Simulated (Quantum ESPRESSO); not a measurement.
# MgS (Niningerite): potentials for phonons, part 2 of 3

Wanted: the same phonon run on MgS (Niningerite) at several levels.

Quantum ESPRESSO 7.5; DFT LDA, scalar-relativistic, plane waves, PseudoDojo norm-conserving pseudopotentials.

So far. Step 2 (A probe with smearing): A gap of 2.6 eV opens on this mesh, so the crystal is taken as an insulator; the start stands at -3.1 GPa. Step 4 (Ground state): The cell stands at -0.015 GPa, close enough for phonons.

**5. Linear response at Γ**

At q = 0 one unit cell holds all displacements; symmetry groups them into irreducible representations that are solved one by one. The response to a field gives ε∞ and the Born charges, which polar modes need.

ph.in

```
phonons
&inputph
   prefix = 'x'
   outdir = './tmp'
   fildyn = 'g.dyn'
   tr2_ph = 1.0d-18
   epsil = .true.
/
0.000000000000 0.000000000000 0.000000000000
```

On the command line:

```bash
OMP_NUM_THREADS=1 mpirun -n 4 ph.x -nk 4 -in ph.in > ph.out
```

Output:

```text
[banners, grids, parts of the stress and lines that vanish by symmetry left out]
[banner, memory and clock lines left out]
Program PHONON v.7.5

     ./tmp/x.save/

     IMPORTANT: XC functional enforced from input :
     Exchange-correlation= PW
                           (   1   4   0   0   0   0   0)
     Any further DFT definition will be discarded
     Please, verify this is what you really want

     G-vector sticks info

     Reading collected, re-writing distributed wavefunctions in ./tmp/

     Number and degeneracy of irreps per q-point
       N         xq(1)         xq(2)         xq(3)   N irreps
       1   0.000000000   0.000000000   0.000000000       2
        3   3

     Calculation of q =    0.0000000   0.0000000   0.0000000

     phonons

     bravais-lattice index     =            0
     lattice parameter (alat)  =       6.8581  a.u.
     unit-cell volume          =     228.0874 (a.u.)^3
     number of atoms/cell      =            2
     number of atomic types    =            2
     kinetic-energy cut-off    =      84.0000  Ry
     charge density cut-off    =     336.0000  Ry
     convergence threshold     =      1.0E-18
     beta                      =       0.7000
     number of iterations used =            4
     Exchange-correlation= PW
                           (   1   4   0   0   0   0   0)

     celldm(1)=    6.85813  celldm(2)=    0.00000  celldm(3)=    0.00000
     celldm(4)=    0.00000  celldm(5)=    0.00000  celldm(6)=    0.00000

     crystal axes: (cart. coord. in units of alat)
               a(1) = (  0.0000  0.7071  0.7071 )
               a(2) = (  0.7071  0.0000  0.7071 )
               a(3) = (  0.7071  0.7071  0.0000 )

     reciprocal axes: (cart. coord. in units 2 pi/alat)
               b(1) = ( -0.7071  0.7071  0.7071 )
               b(2) = (  0.7071 -0.7071  0.7071 )
               b(3) = (  0.7071  0.7071 -0.7071 )

     Atoms inside the unit cell:

     Cartesian axes

     site n.  atom      mass           positions (alat units)
        1  Mg     24.3050   tau(    1) = (    0.00000    0.00000    0.00000  )
        2  S      32.0600   tau(    2) = (    0.70711    0.70711    0.70711  )

     Computing dynamical matrix for
                    q = (   0.0000000   0.0000000   0.0000000 )

     49 Sym.Ops. (with q -> -q+G )

     G cutoff =  400.3045  (  23589 G-vectors)     FFT grid: ( 45, 45, 45)
     number of k points=    16
                       cart. coord. in units 2pi/alat
        k(    1) = (   0.0000000   0.0000000   0.0000000), wk =   0.0092593
        k(    2) = (   0.1178511   0.1178511  -0.1178511), wk =   0.0740741
        k(    3) = (   0.2357023   0.2357023  -0.2357023), wk =   0.0740741
        [... further k-points left out ...]

     PseudoPot. # 1 for Mg read from file:
     ./pseudo/Mg.upf
     Pseudo is Norm-conserving, Zval = 10.0
     Using radial grid of 1510 points,  4 beta functions with:
                l(1) =   0
                l(2) =   0
                l(3) =   1
                l(4) =   1

     PseudoPot. # 2 for S  read from file:
     ./pseudo/S.upf
     Pseudo is Norm-conserving + core correction, Zval =  6.0
     Using radial grid of 1132 points,  6 beta functions with:
                l(1) =   0
                l(2) =   0
                l(3) =   1
                l(4) =   1
                l(5) =   2
                l(6) =   2

     Mode symmetry, O_h (m-3m)  point group:

     Electric field:
     Dielectric constant
     Born effective charges as d Force / d E

     Atomic displacements:
     There are    2 irreducible representations

     Representation     1      3 modes -  To be done

     Representation     2      3 modes -  To be done

     Alpha used in Ewald sum =   2.8000

     Electric Fields Calculation

      iter #   1   av.it.:   6.8
      thresh= 1.000E-02 alpha_mix =  0.700 |ddv_scf|^2 =  1.791E-07

      iter #   2   av.it.:  12.2
      thresh= 4.232E-05 alpha_mix =  0.700 |ddv_scf|^2 =  2.163E-08

      iter #   3   av.it.:  11.9
      thresh= 1.471E-05 alpha_mix =  0.700 |ddv_scf|^2 =  7.945E-11

      iter #   4   av.it.:  12.4
      thresh= 8.913E-07 alpha_mix =  0.700 |ddv_scf|^2 =  6.142E-13

      iter #   5   av.it.:  12.2
      thresh= 7.837E-08 alpha_mix =  0.700 |ddv_scf|^2 =  1.492E-14

      iter #   6   av.it.:  12.4
      thresh= 1.221E-08 alpha_mix =  0.700 |ddv_scf|^2 =  2.207E-17

      iter #   7   av.it.:  13.1
      thresh= 4.698E-10 alpha_mix =  0.700 |ddv_scf|^2 =  2.673E-19

     End of electric fields calculation

          Dielectric constant in cartesian axis

          (       5.855341751       0.000000000       0.000000000 )
          (       0.000000000       5.855341751       0.000000000 )
          (       0.000000000       0.000000000       5.855341751 )

          Effective charges (d Force / dE) in cartesian axis without acoustic sum rule applied (asr)

           atom    1  Mg    Mean Z*:        2.30051
      Ex  (        2.30051        0.00000       -0.00000 )
      Ey  (        0.00000        2.30051       -0.00000 )
      Ez  (       -0.00000       -0.00000        2.30051 )
           atom    2  S     Mean Z*:       -2.38301
      Ex  (       -2.38301       -0.00000       -0.00000 )
      Ey  (       -0.00000       -2.38301       -0.00000 )
      Ez  (       -0.00000       -0.00000       -2.38301 )

          Effective charges Sum: Mean:       -0.08250
             -0.08250       -0.00000       -0.00000
             -0.00000       -0.08250       -0.00000
             -0.00000       -0.00000       -0.08250

          Effective charges (d Force / dE) in cartesian axis with asr applied:
           atom    1  Mg    Mean Z*:        2.34176
      E*x (        2.34176        0.00000        0.00000 )
      E*y (        0.00000        2.34176        0.00000 )
      E*z (        0.00000        0.00000        2.34176 )
           atom    2  S     Mean Z*:       -2.34176
      E*x (       -2.34176       -0.00000       -0.00000 )
      E*y (       -0.00000       -2.34176       -0.00000 )
      E*z (       -0.00000       -0.00000       -2.34176 )

     Representation #   1 modes #   1   2   3

     Self-consistent Calculation

      iter #   1   av.it.:   6.5
      thresh= 1.000E-02 alpha_mix =  0.700 |ddv_scf|^2 =  1.191E-07

      iter #   2   av.it.:  12.4
      thresh= 3.451E-05 alpha_mix =  0.700 |ddv_scf|^2 =  1.280E-08

      iter #   3   av.it.:  12.2
      thresh= 1.132E-05 alpha_mix =  0.700 |ddv_scf|^2 =  1.365E-10

      iter #   4   av.it.:  12.1
      thresh= 1.168E-06 alpha_mix =  0.700 |ddv_scf|^2 =  2.696E-13

      iter #   5   av.it.:  12.8
      thresh= 5.192E-08 alpha_mix =  0.700 |ddv_scf|^2 =  6.581E-15

      iter #   6   av.it.:  12.8
      thresh= 8.112E-09 alpha_mix =  0.700 |ddv_scf|^2 =  1.368E-17

      iter #   7   av.it.:  13.0
      thresh= 3.699E-10 alpha_mix =  0.700 |ddv_scf|^2 =  2.162E-19

     End of self-consistent calculation

     Convergence has been achieved

     Representation #   2 modes #   4   5   6

     Self-consistent Calculation

      iter #   1   av.it.:   8.8
      thresh= 1.000E-02 alpha_mix =  0.700 |ddv_scf|^2 =  1.679E-06

      iter #   2   av.it.:  13.1
      thresh= 1.296E-04 alpha_mix =  0.700 |ddv_scf|^2 =  3.439E-08

      iter #   3   av.it.:  12.9
      thresh= 1.854E-05 alpha_mix =  0.700 |ddv_scf|^2 =  2.793E-09

      iter #   4   av.it.:  12.8
      thresh= 5.285E-06 alpha_mix =  0.700 |ddv_scf|^2 =  1.719E-11

      iter #   5   av.it.:  13.0
      thresh= 4.146E-07 alpha_mix =  0.700 |ddv_scf|^2 =  8.818E-14

      iter #   6   av.it.:  13.1
      thresh= 2.969E-08 alpha_mix =  0.700 |ddv_scf|^2 =  1.794E-16

      iter #   7   av.it.:  13.2
      thresh= 1.339E-09 alpha_mix =  0.700 |ddv_scf|^2 =  1.032E-17

      iter #   8   av.it.:  13.7
      thresh= 3.213E-10 alpha_mix =  0.700 |ddv_scf|^2 =  3.450E-21

     End of self-consistent calculation

     Convergence has been achieved

     Number of q in the star =    1
     List of q in the star:
          1   0.000000000   0.000000000   0.000000000

          Dielectric constant in cartesian axis

          (       5.855341751       0.000000000       0.000000000 )
          (       0.000000000       5.855341751       0.000000000 )
          (       0.000000000       0.000000000       5.855341751 )

          Effective charges (d Force / dE) in cartesian axis without acoustic sum rule applied (asr)

           atom    1  Mg    Mean Z*:        2.30051
      Ex  (        2.30051        0.00000       -0.00000 )
      Ey  (        0.00000        2.30051       -0.00000 )
      Ez  (       -0.00000       -0.00000        2.30051 )
           atom    2  S     Mean Z*:       -2.38301
      Ex  (       -2.38301       -0.00000       -0.00000 )
      Ey  (       -0.00000       -2.38301       -0.00000 )
      Ez  (       -0.00000       -0.00000       -2.38301 )

          Effective charges Sum: Mean:       -0.08250
             -0.08250       -0.00000       -0.00000
             -0.00000       -0.08250       -0.00000
             -0.00000       -0.00000       -0.08250

          Effective charges (d Force / dE) in cartesian axis with asr applied:
           atom    1  Mg    Mean Z*:        2.34176
      E*x (        2.34176        0.00000        0.00000 )
      E*y (        0.00000        2.34176        0.00000 )
      E*z (        0.00000        0.00000        2.34176 )
           atom    2  S     Mean Z*:       -2.34176
      E*x (       -2.34176       -0.00000       -0.00000 )
      E*y (       -0.00000       -2.34176       -0.00000 )
      E*z (       -0.00000       -0.00000       -2.34176 )

     Diagonalizing the dynamical matrix

     q = (    0.000000000   0.000000000   0.000000000 )

 **************************************************************************
     freq (    1) =       0.079928 [THz] =       2.666096 [cm-1]
     freq (    2) =       0.079928 [THz] =       2.666096 [cm-1]
     freq (    3) =       0.079928 [THz] =       2.666096 [cm-1]
     freq (    4) =       7.524223 [THz] =     250.981069 [cm-1]
     freq (    5) =       7.524223 [THz] =     250.981069 [cm-1]
     freq (    6) =       7.524223 [THz] =     250.981069 [cm-1]
 **************************************************************************

     Mode symmetry, O_h (m-3m)  point group:

     freq (   1-   3) =          2.7  [cm-1]   --> T_1u G_15  G_4- I
     freq (   4-   6) =        251.0  [cm-1]   --> T_1u G_15  G_4- I
```

The job ended after 62 s (4 MPI ranks of Arm Neoverse V2, shared host; 4.1 min of CPU time).

Read from the output:

```yaml
miss_of_the_charge_sum_rule: 0.08250 e
largest_acoustic_frequency_at_the_zone_centre_before_the_sum_rule: 2.67 cm⁻¹
highest_optical_zone_centre_mode_no_lo_to_term: 251.0 cm⁻¹
lowest_optical_zone_centre_mode: 251.0 cm⁻¹
mean_high_frequency_dielectric_constant: 5.855
largest_born_charge_in_size_third_of_the_trace: 2.383 e
```

Born charge (rows field, columns displacement), before the sum rule (e), principal values of the symmetric part by kind of site:

| atom | atoms with these values | low | middle | high | mean |
| --- | --- | --- | --- | --- | --- |
| Mg1 | 1 | 2.30 | 2.30 | 2.30 | 2.30 |
| S2 | 1 | -2.38 | -2.38 | -2.38 | -2.38 |

In full for Mg1:

```
2.30 0.00 0.00
0.00 2.30 0.00
0.00 0.00 2.30
```

High-frequency dielectric tensor:

```
5.86 0.00 0.00
0.00 5.86 0.00
0.00 0.00 5.86
```

The acoustic modes at Γ come out as far as 2.7 cm⁻¹ from zero, where they should vanish, a small numerical error; the Born charges miss their sum rule by 0.083 e, too much: mesh or cutoff is short for the field response.

**6. Modes with the sum rule**

A rigid shift of the crystal must cost nothing, but grids and finite bases break this; the acoustic sum rule is imposed before the matrix is diagonalised again. With Born charges the intensities follow, and the static dielectric tensor.

dynmat.in

```
&input
   fildyn = 'g.dyn'
   asr = 'simple'
   fileig = 'dynmat.eig'
   lperm = .true.
/
```

On the command line:

```bash
dynmat.x -in dynmat.in > dynmat.out
```

Output:

```text
[banner, memory and clock lines left out]
Program DYNMAT v.7.5

     Reading Dynamical Matrix from file g.dyn
     ...Force constants read
     ...epsilon and Z* read
     A direction for q was not specified:TO-LO splitting will be absent

     Polarizability (A^3 units)
     multiply by 0.381906 for Clausius-Mossotti correction
        13.059144    0.000000    0.000000
         0.000000   13.059144    0.000000
         0.000000    0.000000   13.059144

     IR activities are in (D/A)^2/amu units

# mode   [cm-1]    [THz]      IR
    1     -0.00   -0.0000    0.0000
    2      0.00    0.0000    0.0000
    3      0.00    0.0000    0.0000
    4    250.96    7.5236    9.1517
    5    250.96    7.5236    9.1517
    6    250.96    7.5236    9.1517

Electronic dielectric permittivity tensor (relative, adimensional)
         5.855342    0.000000    0.000000
         0.000000    5.855342    0.000000
         0.000000    0.000000    5.855342

 ... with zone-center polar mode contributions
        15.024779    0.000000   -0.000000
         0.000000   15.024779   -0.000000
        -0.000000   -0.000000   15.024779
```

Elapsed: 0.52 s, on 1 thread.

This step gave:

| Property | Result |
| --- | --- |
| mean static dielectric constant | 15.02 |

Unit eigenvectors of the mass-weighted matrix after the sum rule; no LO-TO term. The modes at Γ (shares of kinetic energy by element, %):

| mode | frequency (cm⁻¹) | symmetry | Mg % | S % |
| --- | --- | --- | --- | --- |
| 1 | 0.0 | acoustic | 43 | 57 |
| 2 | 0.0 | acoustic | 43 | 57 |
| 3 | 0.0 | acoustic | 43 | 57 |
| 4 | 251.0 | T1u | 57 | 43 |
| 5 | 251.0 | T1u | 57 | 43 |
| 6 | 251.0 | T1u | 57 | 43 |

Displacements in mode 6 (251.0 cm⁻¹), the largest set to 1:
```
Mg1  0.00  0.00  1.00
S2   0.00  0.00 -0.76
```

Degenerate modes summed, no LO-TO term. Infrared lines, with heights relative to the strongest:

| position (cm⁻¹) | lines merged | label | IR intensity, relative |
| --- | --- | --- | --- |
| 251 | 3 | T1u | 100 |

Static dielectric tensor (ions relaxed, fixed cell):

```
15.02  0.00  0.00
 0.00 15.02  0.00
 0.00  0.00 15.02
```

The rule moves no optical mode by more than 0.1 cm⁻¹.

**7. The LO-TO splitting (1 0 0)**

A longitudinal polar mode sets up a macroscopic field that stiffens it; the term hangs on the direction from which q goes to zero.

dynmat.in

```
&input
   fildyn = 'g.dyn'
   asr = 'simple'
   fileig = 'dynmat.eig'
   q(1) = 1.0
   q(2) = 0.0
   q(3) = 0.0
/
```

On the command line:

```bash
dynmat.x -in dynmat.in > dynmat.out
```

Output:

```text
[banner, memory and clock lines left out]
Program DYNMAT v.7.5

     Reading Dynamical Matrix from file g.dyn
     ...Force constants read
     ...epsilon and Z* read

     Polarizability (A^3 units)
     multiply by 0.381906 for Clausius-Mossotti correction
        13.059144    0.000000    0.000000
         0.000000   13.059144    0.000000
         0.000000    0.000000   13.059144

     IR activities are in (D/A)^2/amu units

# mode   [cm-1]    [THz]      IR
    1     -0.00   -0.0000    0.0000
    2      0.00    0.0000    0.0000
    3      0.00    0.0000    0.0000
    4    250.96    7.5236    9.1517
    5    250.96    7.5236    9.1517
    6    402.01   12.0518    9.1517
```

It took 0.52 s on 1 thread.

Read from the output:

```
highest mode moved by the LO-TO term : 402.0 cm⁻¹
```

Zone-centre frequencies as printed; negative means imaginary. Modes:

| mode | frequency (cm⁻¹) |
| --- | --- |
| 1 | 0 |
| 2 | 0 |
| 3 | 0 |
| 4 | 251 |
| 5 | 251 |
| 6 | 402 |

The field moves one mode, from 251 to 402 cm⁻¹; the others stay.

**8. Relaxing the cell and atoms, LDA, GBRV ultrasoft**

Each level has its own equilibrium cell, and frequencies belong to that cell.

The potential files change with the level, under the same file names as before.

This step: DFT LDA, scalar-relativistic, plane waves, GBRV ultrasoft pseudopotentials (Quantum ESPRESSO 7.5).

relax.in

```
&control
   calculation = 'vc-relax'
   prefix = 'x'
   outdir = './tmp'
   pseudo_dir = './pseudo'
   tprnfor = .true.
   tstress = .true.
   forc_conv_thr = 2.0d-05
   etot_conv_thr = 1.0d-07
   nstep = 40
/
&system
   ibrav = 0
   nat = 2
   ntyp = 2
   ecutwfc = 54
   ecutrho = 324.0
   occupations = 'fixed'
   nbnd = 10
/
&electrons
   conv_thr = 1.0d-11
   mixing_beta = 0.7
   electron_maxstep = 100
/
&ions
/
&cell
   press_conv_thr = 0.2
/
ATOMIC_SPECIES
 Mg     24.3050  Mg.upf
 S      32.0600  S.upf
CELL_PARAMETERS angstrom
     0.000000000    2.566206456    2.566206456
     2.566206456    0.000000000    2.566206456
     2.566206456    2.566206456    0.000000000
ATOMIC_POSITIONS crystal
 Mg     0.000000000   0.000000000   0.000000000
 S      0.500000000   0.500000000   0.500000000
K_POINTS automatic
 6 6 6 0 0 0
```

On the command line:

```bash
OMP_NUM_THREADS=1 mpirun -n 4 pw.x -nk 4 -in relax.in > relax.out
```

Output:

```text
[banners, grids, parts of the stress and lines that vanish by symmetry left out]
[banner, memory and clock lines left out]
Program PWSCF v.7.5

[...]
kinetic-energy cutoff     =      54.0000  Ry
     charge density cutoff     =     324.0000  Ry
     scf convergence threshold =      1.0E-11
[...]
energy convergence thresh.=      1.0E-07
     force convergence thresh. =      2.0E-05
     press convergence thresh. =      2.0E-01
     Exchange-correlation=  SLA  PZ   NOGX NOGC
                           (   1   1   0   0   0   0   0)
[...]
48 Sym. Ops., with inversion, found
[...]
number of k points=    16
[...]
End of self-consistent calculation
[...]
highest occupied, lowest unoccupied level (ev):     6.5159    9.1584
!    total energy              =    -149.37608706 Ry
[...]
convergence has been achieved in  12 iterations
[...]
charge density cutoff     =     324.0000  Ry
     scf convergence threshold =      1.0E-13
[...]
press convergence thresh. =      2.0E-01
     Exchange-correlation=  SLA  PZ   NOGX NOGC
                           (   1   1   0   0   0   0   0)
[...]
48 Sym. Ops., with inversion, found
[...]
number of k points=    16
[...]
c_bands:  1 eigenvalues not converged
[...]
End of self-consistent calculation
[...]
highest occupied, lowest unoccupied level (ev):     6.5372    9.1833
!    total energy              =    -149.37608858 Ry
[...]
convergence has been achieved in  12 iterations
[...]
atom    1 type  1   force =     0.00000000    0.00000000   -0.00000000
     atom    2 type  2   force =     0.00000000    0.00000000   -0.00000000
     Total force =     0.000000     Total SCF correction =     0.000000
[...]
total   stress  (Ry/bohr**3)                   (kbar)     P=       -0.01
[...]
XML data file, charge density, pseudopotentials, collected wavefunctions
```

Run time: 9.4 s. Hardware: 4 MPI ranks.

Little changed from the start: no atom moved by 0.005 Å and no cell edge by 0.1 %.

This step gave:

```
volume per atom   : 16.87 Å³
pressure          : -0.001 GPa
gap on the k-mesh : 2.646 eV
```

**9. Ground state, LDA, GBRV ultrasoft**

scf.in

```
&control
   calculation = 'scf'
   prefix = 'x'
   outdir = './tmp'
   pseudo_dir = './pseudo'
   tprnfor = .true.
   tstress = .true.
/
&system
   ibrav = 0
   nat = 2
   ntyp = 2
   ecutwfc = 45.0
   ecutrho = 270.0
   occupations = 'fixed'
   nbnd = 10
/
&electrons
   conv_thr = 1.0d-12
   mixing_beta = 0.7
   electron_maxstep = 100
/
ATOMIC_SPECIES
 Mg     24.3050  Mg.upf
 S      32.0600  S.upf
CELL_PARAMETERS angstrom
     0.000000000    2.564685954    2.564685954
     2.564685954    0.000000000    2.564685954
     2.564685954    2.564685954    0.000000000
ATOMIC_POSITIONS crystal
 Mg     0.000000000   0.000000000   0.000000000
 S      0.500000000   0.500000000   0.500000000
K_POINTS automatic
 6 6 6 0 0 0
```

On the command line:

```bash
OMP_NUM_THREADS=1 mpirun -n 4 pw.x -nk 4 -in scf.in > scf.out
```

Output:

```text
[banners, grids, parts of the stress and lines that vanish by symmetry left out]
[banner, memory and clock lines left out]
Program PWSCF v.7.5

[...]
kinetic-energy cutoff     =      45.0000  Ry
     charge density cutoff     =     270.0000  Ry
     scf convergence threshold =      1.0E-12
[...]
Exchange-correlation=  SLA  PZ   NOGX NOGC
                           (   1   1   0   0   0   0   0)
[...]
48 Sym. Ops., with inversion, found
[...]
number of k points=    16
[...]
End of self-consistent calculation
[...]
highest occupied, lowest unoccupied level (ev):     6.5373    9.1835
!    total energy              =    -149.37587139 Ry
[...]
convergence has been achieved in  12 iterations
[...]
atom    1 type  1   force =    -0.00000000    0.00000000    0.00000000
     atom    2 type  2   force =    -0.00000000    0.00000000    0.00000000
     Total force =     0.000000     Total SCF correction =     0.000000
[...]
total   stress  (Ry/bohr**3)                   (kbar)     P=       -0.51
[...]
XML data file, charge density, pseudopotentials, collected wavefunctions
```

The job ended after 2.9 s (4 MPI ranks; 11 s of CPU time).

Read from the output:

```yaml
pressure: -0.05100 GPa
```

(Continued in part 3 of 3.)

[Host names and launcher messages were left out of these logs when they were recorded.]

[Logs are printed without paths, hosts, clocks, repeated set-up lines and the standing remarks that a program may print on its own settings, such as how far it seeks lower states.]

[Hosts, paths, dates, database ids (printed as entryN), source tags and the programs' standing remarks are cut or masked in the printed files.]
